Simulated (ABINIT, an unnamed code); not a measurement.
# Ta (Im-3m): phonons and their coupling to the electrons, part 7 of 7

How strong is the electron-phonon coupling in Ta (Im-3m)?

ABINIT 10.8.3; DFT PBE, scalar-relativistic, plane waves, PseudoDojo norm-conserving pseudopotentials.

So far, electron-phonon coupling constant: step 10 (electron-phonon sums) 0.825; step 11 (integration Gaussian, broadening 0.005 Ha) 0.930; step 12 (integration Gaussian, broadening 0.01 Ha) 0.939. Also logarithmic mean frequency weighted by the coupling (K): step 10 142; step 11 143; step 12 143.

### 15. Cross-check with the unnamed code

A second program on the same cell, potentials, cutoff and meshes tests the implementation of the phonon response, not its convergence. Its couplings are summed in its own way.

This step: DFT PBE, scalar-relativistic, plane waves, PseudoDojo norm-conserving pseudopotentials (unnamed code).

input.yaml

```yaml
crystal:
  lattice:
    - [-1.6598154515, 1.6598154515, 1.6598154515]
    - [1.6598154515, -1.6598154515, 1.6598154515]
    - [1.6598154515, 1.6598154515, -1.6598154515]
  atoms:
    - { symbol: Ta, position: [0.0, 0.0, 0.0] }
kpoints:
  mp_grid: { grid: [12, 12, 12] }
hamiltonian:
  xc: pbe
  pseudopotentials: { kind: nc, accuracy: standard }
scf:
  occupations: { method: gaussian, width: 0.27211 }
output:
  eigenvalues: true
basis:
  ecutwfc: 680.285
phonons:
  method: dfpt
  qmesh: [6, 6, 6]
  temperatures: { t_max: 1000, t_step: 50 }
  qpath:
    path:
      - [[0.0, 0.0, 0.0], [0.5, -0.5, 0.5], [0.0, 0.0, 0.5], [0.0, 0.0, 0.0], [0.25, 0.25, 0.25], [0.5, -0.5, 0.5]]
      - [[0.25, 0.25, 0.25], [0.0, 0.0, 0.5]]
    npoints: 10
  electrical_resistivity: { temperatures: [77, 300], mesh: [24, 24, 24] }
```

Command:

```sh
$ dft run input.yaml --threads 16 --pin off --max-ram 32768MiB --backend cpu --events-out ev --progress --plain --runs-dir out
```

Numbers of over 12 decimals in the logs are rounded to 6 here.

Output:

```text
Warning: basis.ecutwfc = 680.285 eV is below the records' recommended 789.130201 eV, and the density's cutoff is lower with it unless basis.ecutrho_ratio is high enough to keep the records' density cutoff: compare with a run at a higher cutoff
Engine: dft, aarch64-unknown-linux-gnu
Pseudopotentials: kind: nc
Pseudopotential: Ta, nc, valence charge 13, recommended cutoff 789.130201 eV (normal), Ta.nc.paw (PseudoDojo's, or run here from an input of PseudoDojo's; its table is named by hamiltonian.pseudopotentials.accuracy)
Functional definition: PBE
  parameter kappa = 0.804
  parameter beta = 0.066725
  exchange = pbe_x(kappa = kappa, mu = beta*pi^2/3)
  correlation = pbe_c(beta = beta)
Crystal: 1 atoms, lattice volume = 18.291 Å³
Basis set: ecut = 680.285 eV, 683 PW (Γ), exchange–correlation on 50×50×50 points (8 copies of the dense FFT grid, shifted against one another)
Bands: 11, of which v1, the nominal top of the filled ones, is band 7 counted from 1 (6 counted from 0)
Symmetry: 48 space group operations
k-points: 72 of 1728
Non-local potential: Ta, projectors of the file, l = 0: 2, l = 1: 2, l = 2: 2, l = 3: 2
Initial density: superposition of atomic densities (chi_scale 0.1, normalization cell)
Initial wavefunctions: pseudopotential atomic-orbital guess
Functional: x = pbe(κ = 0.804, μ = 0.219515), c = pbe(β = 0.066725)
SCF iter   1: F=—  HF=-1771.695273 eV  |F-HF|=—  |Δ(HF+E_count)|=         —  Δρ=4.16e-2  dr2=3.38e-1  ethr=3.10e-3  ⟨swp⟩=5.9  Hψ=5244  notcnv=0
preconditioner: auto → none  [metal: Δε(μ)=0.108 eV  Ē_g=8.406 eV  σ=0.272 eV  W_gap=0.21  n_scr=0 (ndim 8)  ℏωp=19.4 eV  f_vac=0.000  D(μ)=1.52/eV (n_scr^D=18)]
SCF iter   2: F=—  HF=-1771.578840 eV  |F-HF|=—  |Δ(HF+E_count)|=   1.16e-1  Δρ=1.50e-2  dr2=2.28e-2  ethr=2.60e-3  ⟨swp⟩=2.7  Hψ=1876  notcnv=0  defer=8
SCF iter   3: F=—  HF=-1771.576638 eV  |F-HF|=—  |Δ(HF+E_count)|=   2.20e-3  Δρ=4.31e-3  dr2=1.17e-3  ethr=1.75e-4  ⟨swp⟩=2.7  Hψ=1156  notcnv=0  defer=8
SCF iter   4: F=—  HF=-1771.576947 eV  |F-HF|=—  |Δ(HF+E_count)|=   3.08e-4  Δρ=3.37e-4  dr2=8.04e-6  ethr=9.02e-6  ⟨swp⟩=1.3  Hψ=861  notcnv=0  defer=8
SCF iter   5: F=—  HF=-1771.576952 eV  |F-HF|=—  |Δ(HF+E_count)|=   5.43e-6  Δρ=5.06e-5  dr2=6.13e-8  ethr=6.19e-8  ⟨swp⟩=2.3  Hψ=1306  notcnv=0  defer=8
SCF iter   6: F=—  HF=-1771.576953 eV  |F-HF|=—  |Δ(HF+E_count)|=   5.22e-7  Δρ=3.20e-5  dr2=2.79e-8  ethr=4.72e-10  ⟨swp⟩=2.4  Hψ=1325  notcnv=0  defer=8
SCF iter   7: F=—  HF=-1771.576953 eV  |F-HF|=—  |Δ(HF+E_count)|=   9.15e-9  Δρ=1.14e-5  dr2=3.60e-9  ethr=2.14e-10  ⟨swp⟩=1.9  Hψ=999  notcnv=0  defer=8
SCF iter   8: F=—  HF=-1771.576953 eV  |F-HF|=—  |Δ(HF+E_count)|=   1.58e-9  Δρ=2.11e-6  dr2=1.45e-10  ethr=2.77e-11  ⟨swp⟩=2.1  Hψ=1018  notcnv=0  defer=8
SCF iter   9: F=-1771.576953 eV  HF=-1771.576953 eV  |F-HF|=4.55e-13  |Δ(HF+E_count)|=  4.93e-11  Δρ=1.93e-7  dr2=1.37e-12  ethr=1.00e-12  ⟨swp⟩=7.9  Hψ=4316  notcnv=0
SCF 1 converged in 9 iterations: F = -1771.576953 eV  dr2 = 1.37e-12
NSCF: frozen V_eff on 72 k-points
WARN: eigensolver did not converge in 10 slots of this pass, the one above among them; of largest residual over every band (k=24): 1 band(s) unlocked (lowest unlocked band 10, counted from 0; max residual 6.45e-3 eV among the unlocked bands, 6.45e-3 eV over every band); of lowest unlocked band (k=1): band 10
NSCF: frozen V_eff on 163 k-points
DFPT response loops at q = (0, 0, 0) (fractional): preconditioner auto → Kerker (q_TF=auto, 2.577 Å⁻¹) (partly filled bands, converged f_vac=0.000); β = 1.00, the filter's whole step (`scf.mixing.beta` (0.50) is not read by the response loops under this deck's `scf.mixing.preconditioner`; to damp them name `kerker` or `kerker_dos`, under which they read `scf.mixing.beta`, and type it under 1.00, their step now; both keys bind the ground state too); Broyden in place of MSR1
NSCF: frozen V_eff on 1872 k-points
DFPT response loops at q = (0, 0, 0.166667) (fractional): mixed as the last ones told, above
NSCF: frozen V_eff on 1872 k-points
DFPT response loops at q = (0, 0, 0.333333) (fractional): mixed as the last ones told, above
NSCF: frozen V_eff on 952 k-points
DFPT response loops at q = (0, 0, -0.5) (fractional): mixed as the last ones told, above
NSCF: frozen V_eff on 3456 k-points
DFPT response loops at q = (0, 0.166667, 0.166667) (fractional): mixed as the last ones told, above
NSCF: frozen V_eff on 3456 k-points
DFPT response loops at q = (0, 0.166667, 0.333333) (fractional): mixed as the last ones told, above
NSCF: frozen V_eff on 1872 k-points
DFPT response loops at q = (0, 0.333333, 0.333333) (fractional): mixed as the last ones told, above
NSCF: frozen V_eff on 1872 k-points
DFPT response loops at q = (0.166667, 0.166667, 0.166667) (fractional): mixed as the last ones told, above
NSCF: frozen V_eff on 1752 k-points
DFPT response loops at q = (0.166667, 0.166667, 0.333333) (fractional): mixed as the last ones told, above
NSCF: frozen V_eff on 1020 k-points
DFPT response loops at q = (0.166667, 0.166667, -0.166667) (fractional): mixed as the last ones told, above
NSCF: frozen V_eff on 1872 k-points
DFPT response loops at q = (0.166667, 0.333333, -0.333333) (fractional): mixed as the last ones told, above
NSCF: frozen V_eff on 1872 k-points
DFPT response loops at q = (0.166667, -0.5, -0.5) (fractional): mixed as the last ones told, above
NSCF: frozen V_eff on 3456 k-points
DFPT response loops at q = (0.166667, -0.5, -0.333333) (fractional): mixed as the last ones told, above
NSCF: frozen V_eff on 1020 k-points
DFPT response loops at q = (0.333333, 0.333333, -0.333333) (fractional): mixed as the last ones told, above
NSCF: frozen V_eff on 1872 k-points
DFPT response loops at q = (0.333333, -0.5, -0.5) (fractional): mixed as the last ones told, above
NSCF: frozen V_eff on 326 k-points
DFPT response loops at q = (-0.5, -0.5, -0.5) (fractional): mixed as the last ones told, above
SCF iter   1: F=—  HF=-1771.695273 eV  |F-HF|=—  |Δ(HF+E_count)|=         —  Δρ=4.16e-2  dr2=3.38e-1  ethr=3.10e-3  ⟨swp⟩=5.9  Hψ=5244  notcnv=0
SCF iter   2: F=—  HF=-1771.578840 eV  |F-HF|=—  |Δ(HF+E_count)|=   1.16e-1  Δρ=1.50e-2  dr2=2.28e-2  ethr=2.60e-3  ⟨swp⟩=2.7  Hψ=1876  notcnv=0  defer=8
SCF iter   3: F=—  HF=-1771.576638 eV  |F-HF|=—  |Δ(HF+E_count)|=   2.20e-3  Δρ=4.31e-3  dr2=1.17e-3  ethr=1.75e-4  ⟨swp⟩=2.7  Hψ=1156  notcnv=0  defer=8
SCF iter   4: F=—  HF=-1771.576947 eV  |F-HF|=—  |Δ(HF+E_count)|=   3.08e-4  Δρ=3.37e-4  dr2=8.04e-6  ethr=9.02e-6  ⟨swp⟩=1.3  Hψ=861  notcnv=0  defer=8
[...]
--- Phonons (Γ-DFPT): 1 representative perturbation + reference (Σ response iterations 4) ---
  ASR residual: 1.697e-4 → 0.000e0 eV/Å²; symmetrization residual: 8.132e-20 eV/Å²
  ASR residual per site (eV/Å²): 1.70e-4
  Γ frequencies (cm⁻¹): 0.00 0.00 0.00
--- Phonons (arbitrary-q DFPT): 16 irreducible q on the 6×6×6 mesh ---
  q = [0.0000, 0.0000, 0.0000] (star 1, of the zone-centre solve; hermiticity 5.21e-25, symmetrization 7.99e-16): -0.00 -0.00 -0.00
  q = [0.0000, 0.0000, 0.1667] (star 12, 2 solved perturbations in 1446 linear systems a pass and spin channel, the states on 936 of 1728 k-point pairs; hermiticity 1.22e-13, symmetrization 6.50e-13, the responses' own estimated error 8.6e-8 eV/Å²): 38.31 48.64 86.25
  q = [0.0000, 0.0000, 0.3333] (star 12, 2 solved perturbations in 1446 linear systems a pass and spin channel, the states on 936 of 1728 k-point pairs; hermiticity 1.30e-13, symmetrization 1.86e-13, the responses' own estimated error 8.4e-8 eV/Å²): 76.26 105.78 124.79
  q = [0.0000, 0.0000, -0.5000] (star 6, 2 solved perturbations in 756 linear systems a pass and spin channel, the states on 476 of 1728 k-point pairs; hermiticity 1.55e-13, symmetrization 1.16e-13, the responses' own estimated error 9.6e-8 eV/Å²): 87.34 136.50 140.87
  q = [0.0000, 0.1667, 0.1667] (star 24, 2 solved perturbations in 2664 linear systems a pass and spin channel, the states on 1728 of 1728 k-point pairs; hermiticity 2.74e-10, symmetrization 5.84e-14, the responses' own estimated error 8.0e-8 eV/Å²): 64.62 71.05 126.91
  q = [0.0000, 0.1667, 0.3333] (star 48, 3 solved perturbations on 1728 of 1728 k-point pairs: no pair is spared here; hermiticity 1.23e-10, symmetrization 7.70e-17, the responses' own estimated error 8.5e-8 eV/Å²): 90.14 112.44 143.17
  q = [0.0000, 0.3333, 0.3333] (star 8, 1 solved perturbation on 936 of 1728 k-point pairs; hermiticity 7.52e-14, symmetrization 1.45e-13, the responses' own estimated error 7.3e-8 eV/Å²): 84.44 126.60 126.60
  q = [0.1667, 0.1667, 0.1667] (star 8, 1 solved perturbation on 936 of 1728 k-point pairs; hermiticity 7.98e-14, symmetrization 1.39e-13, the responses' own estimated error 7.6e-8 eV/Å²): 86.43 86.43 142.82
  q = [0.1667, 0.1667, 0.3333] (star 12, 2 solved perturbations in 1386 linear systems a pass and spin channel, the states on 876 of 1728 k-point pairs; hermiticity 1.67e-13, symmetrization 1.54e-13, the responses' own estimated error 8.8e-8 eV/Å²): 107.71 113.23 129.09
  q = [0.1667, 0.1667, -0.1667] (star 6, 2 solved perturbations in 804 linear systems a pass and spin channel, the states on 510 of 1728 k-point pairs; hermiticity 1.73e-13, symmetrization 2.59e-13, the responses' own estimated error 8.8e-8 eV/Å²): 62.81 62.81 111.17
  q = [0.1667, 0.3333, -0.3333] (star 24, 3 solved perturbations on 936 of 1728 k-point pairs; hermiticity 1.61e-11, symmetrization 1.83e-13, the responses' own estimated error 8.3e-8 eV/Å²): 97.28 113.37 136.28
  q = [0.1667, -0.5000, -0.5000] (star 12, 2 solved perturbations in 1446 linear systems a pass and spin channel, the states on 936 of 1728 k-point pairs; hermiticity 3.82e-14, symmetrization 9.92e-14, the responses' own estimated error 8.0e-8 eV/Å²): 97.06 136.19 145.78
  q = [0.1667, -0.5000, -0.3333] (star 24, 2 solved perturbations in 2664 linear systems a pass and spin channel, the states on 1728 of 1728 k-point pairs; hermiticity 2.07e-11, symmetrization 7.44e-14, the responses' own estimated error 7.8e-8 eV/Å²): 110.00 134.81 143.01
  q = [0.3333, 0.3333, -0.3333] (star 6, 2 solved perturbations in 804 linear systems a pass and spin channel, the states on 510 of 1728 k-point pairs; hermiticity 7.15e-14, symmetrization 1.16e-13, the responses' own estimated error 8.9e-8 eV/Å²): 137.84 140.72 140.72
  q = [0.3333, -0.5000, -0.5000] (star 12, 2 solved perturbations in 1446 linear systems a pass and spin channel, the states on 936 of 1728 k-point pairs; hermiticity 1.50e-14, symmetrization 9.24e-14, the responses' own estimated error 8.3e-8 eV/Å²): 141.97 151.28 158.70
  q = [-0.5000, -0.5000, -0.5000] (star 1, 1 solved perturbation on 163 of 1728 k-point pairs; hermiticity 1.82e-14, symmetrization 2.33e-13, the responses' own estimated error 8.5e-8 eV/Å²): 163.37 163.37 163.37
  sum rule: each row above includes the acoustic sum rule's correction from the zone centre's row sums; it moved no ω² by more than (0.50 cm⁻¹)²
  mesh force constants: q→R imaginary residual 0.00e0; ASR residual 1.697e-4 → 0.000e0 eV/Å²; symmetrization residual 3.553e-15 eV/Å²
  interpolated dispersion: 62 rows × 3 modes
  density of states and harmonic sums: on the 30×30×30 q-mesh, interpolated from the force constants of a 6×6×6 supercell (no non-analytic term)
  largest difference from the sums on the solved wave vectors: F 4.34e-3 eV, S 5.53e-6 and C_V 1.19e-6 eV/K
  zero-point energy: 0.020766 eV/cell   skipped modes (ω ≤ 0): 3   left out of the sums: 3.70e-5 of the cell's modes: C_V's classical limit lies that fraction below 3 k_B per atom; for a crystal, a wire or a layer, F and S can be off by more, and a phonons.interpolated_qmesh denser along its periods is the remedy for the sampling
--- Electrical resistivity: potentials and phonons of a 6×6×6 supercell ---
  scattering by harmonic phonons alone, with no dipole-dipole term; scattering by other electrons, impurities, surfaces and spin disorder is left out, and so is spin–orbit coupling
  the resistivity is that of a variational response, whose dependence on the energy is improved iteratively
  at the Fermi level of each mesh (of a tensor a third of its trace):
           mesh   spin    states/(eV spin)  plasma energy (eV)         λ      λ_tr    ħω_log (meV)
       24×24×24                     0.6572              8.6770    0.9125    0.8756          12.402
       12×12×12                     0.6974              8.8701    0.9602    0.9297          12.469
          6×6×6                     0.7365              8.9833    0.9832    1.0167          12.527
  resistivity on the deck's mesh, µΩ·cm:
     T (K)       trace/3  mesh converged            xx            yy            zz    lowest order   relaxation time
     77.00      2.3791e0             yes      2.3791e0      2.3791e0      2.3791e0        2.5814e0          2.5074e0
    300.00      1.3308e1             yes      1.3308e1      1.3308e1      1.3308e1        1.3811e1          1.4036e1
  mean free path at 77 K (of a tensor a third of its trace): 21.0 nm by what each carries, 18.2 by the Fermi surface alone
  Hall coefficient in a weak field at 77 K (a third of the trace): 9.840e-11 m³/C (as a tensor it moves by 2.7 % between the two finest meshes); by each state's relaxation time: 9.760e-11 m³/C; by a constant relaxation time: 7.790e-11 m³/C
  mean free path at 300 K (of a tensor a third of its trace): 3.63 nm by what each carries, 3.25 by the Fermi surface alone
  Hall coefficient in a weak field at 300 K (a third of the trace): 9.991e-11 m³/C (as a tensor it moves by 2.8 % between the two finest meshes); by each state's relaxation time: 9.705e-11 m³/C; by a constant relaxation time: 7.777e-11 m³/C
  the resistivity times a path that all electrons share, by the Fermi surface of the deck's mesh alone (a third of the trace): 4.320e-16 Ω·m²
  not converged in the mesh (λ; λ_tr): between neighbouring meshes, the two finest first, λ moves by 5.22 % and 2.40 %, λ_tr by 6.18 % and 9.36 % and the resistivity by up to 1.71 % and 6.64 %; an estimate, no bound, puts it up to 9.4e-7 % above the Boltzmann equation's exact value after up to 3 iterations (at most 30 are made, fewer where the estimate is under 1.0e-6 % of each spin channel's own resistivity)
  vibrations of 216 cells: unjudged by the run; compare a larger repeat
  the changes of the potential over all sites missed a rigid shift's by 0.00 % (the site terms' by 0.00 %)
  at the force constants' own smearing the fine mesh and the k-points of their solves give squared frequencies that differ by 8.8 % of the larger at the most, at (0, 0.1667, 0.1667)
[key lines of the parts left out:]
SCF converged after 9 iterations
Free energy (F): -1771.576953 eV
Fermi energy:    18.142693 eV
```

The job ended after 2.6 min (16 threads of Arm Neoverse V1, shared host; peak memory 8.3 GiB).

This step gave:

```
sum-rule residual before enforcement                               : 1.70e-4 eV/Å²
mean frequency                                                     : 111.7 cm⁻¹
Debye temperature (second moment)                                  : 215 K
logarithmic mean frequency                                         : 106.8 cm⁻¹
electron-phonon coupling constant                                  : 0.9125
logarithmic mean frequency weighted by the coupling                : 143.9 K
lowest mode on the q mesh (acoustic ones at the zone centre apart) : 38.31 cm⁻¹
zero-point energy per atom                                         : 20.77 meV
vibrational entropy at 300 K                                       : 41.95 J/(mol atoms K)
```

The alpha^2 F has structure finer than the step of the table below, so its rows give means over 0.5 meV, whole bins alone (the curve runs from 0.039 to 20.2 meV). Peaks (meV: height): 11.49: 0.926, 17.17: 1.45, 17.57: 1.92.

Alpha^2 F against phonon energy; means over each step:

phonon energy (meV), alpha^2 F and a bar:
```
      0.5       0.00 
      1.0       0.00 
      1.5       0.00 
      2.0       0.00 
      2.5       0.01 
      3.0       0.01 
      3.5       0.01 
      4.0       0.02 
      4.5       0.03 #
      5.0       0.04 #
      5.5       0.05 #
      6.0       0.07 #
      6.5       0.09 ##
      7.0       0.10 ##
      7.5       0.12 ##
      8.0       0.13 ###
      8.5       0.15 ###
      9.0       0.16 ###
      9.5       0.18 ####
     10.0       0.22 ####
     10.5       0.29 ######
     11.0       0.55 ###########
     11.5       0.82 ################
     12.0       0.56 ###########
     12.5       0.46 #########
     13.0       0.42 ########
     13.5       0.41 ########
     14.0       0.42 ########
     14.5       0.46 #########
     15.0       0.42 ########
     15.5       0.40 ########
     16.0       0.46 #########
     16.5       0.57 ###########
     17.0       1.04 ####################
     17.5       1.55 ##############################
     18.0       1.14 ######################
     18.5       0.23 ####
     19.0       0.17 ###
     19.5       0.14 ###
```

### 16. The two compared: ABINIT PseudoDojo and the unnamed code, PseudoDojo

Numbers from this step:

```
root-mean-square difference             : 0.02 cm⁻¹
largest difference                      : 0.05 cm⁻¹
root-mean-square difference on the path : 0 cm⁻¹
largest difference on the path          : 0.1 cm⁻¹
```

The two runs side by side. Further quantities:

| quantity | ABINIT PseudoDojo | unnamed code, PseudoDojo |
| --- | --- | --- |
| λ | 0.8254 | 0.913 |
| ω_log (K) | 142 | 143.9 |

The interpolated bands of the two lie on top of each other.

At the solved wavevectors the largest difference (acoustic modes at Γ apart) is 0.03 % of the highest mode; λ differs by 9.6 %.

### 17. Results

- space group after relaxation: Im-3m
- volume per atom: 18.3 Å³
- q mesh: 6×6×6
- lowest mode on the q mesh (acoustic ones at the zone centre apart): 38.3 cm⁻¹
- zero-point energy per atom: 20.8 meV
- heat capacity at 300 K: 24.3 J/(mol atoms K)
- vibrational entropy at 300 K: 41.9 J/(mol atoms K)
- electron-phonon coupling constant: 0.825
- logarithmic mean frequency weighted by the coupling: 142 K
- density of states at the Fermi level: 1.36 states/eV/cell
- imaginary modes on the q mesh: none
- largest difference from the unnamed code, PseudoDojo: 0.05 cm⁻¹

The electron-phonon coupling of Ta (Im-3m) is intermediate, λ = 0.83 with ω_log = 142 K, which gives an estimated Tc of 5.8 K at μ* = 0.13; the meshes were not tested. Ta (Im-3m) is dynamically stable on the 6×6×6 mesh; its spectrum reaches 163 cm⁻¹. The base run prints -0.57 GPa, mostly the error of a finite basis; the relaxation, with a smoothed and higher cutoff, had brought the cell to rest. λ is 0.83 by tetrahedra on the dense mesh and 0.91 by the unnamed code's sums without a broadening; neither is converged in the meshes. ABINIT PseudoDojo and the unnamed code, PseudoDojo agree to 0.05 cm⁻¹ (0.03 % of the highest mode compared) on all solved modes but the acoustic ones at Γ. These are harmonic frequencies at zero temperature: anharmonic shifts and linewidths and thermal expansion are left out. Spin-orbit coupling is left out, which can matter for the heavy elements here. In a metal the frequencies hang on the k mesh and the smearing, most of all near Kohn anomalies. The unnamed code warns that the cutoff lies 14 % under the one recommended for these files; agreement at one cutoff is not convergence.

[Host names and launcher messages were left out of these logs when they were recorded.]

[Logs are printed without paths, hosts, clocks, repeated set-up lines and the standing remarks that a program may print on its own settings, such as how far it seeks lower states.]

[Hosts, paths, dates, database ids (printed as entryN), source tags and the programs' standing remarks are cut or masked in the printed files.]
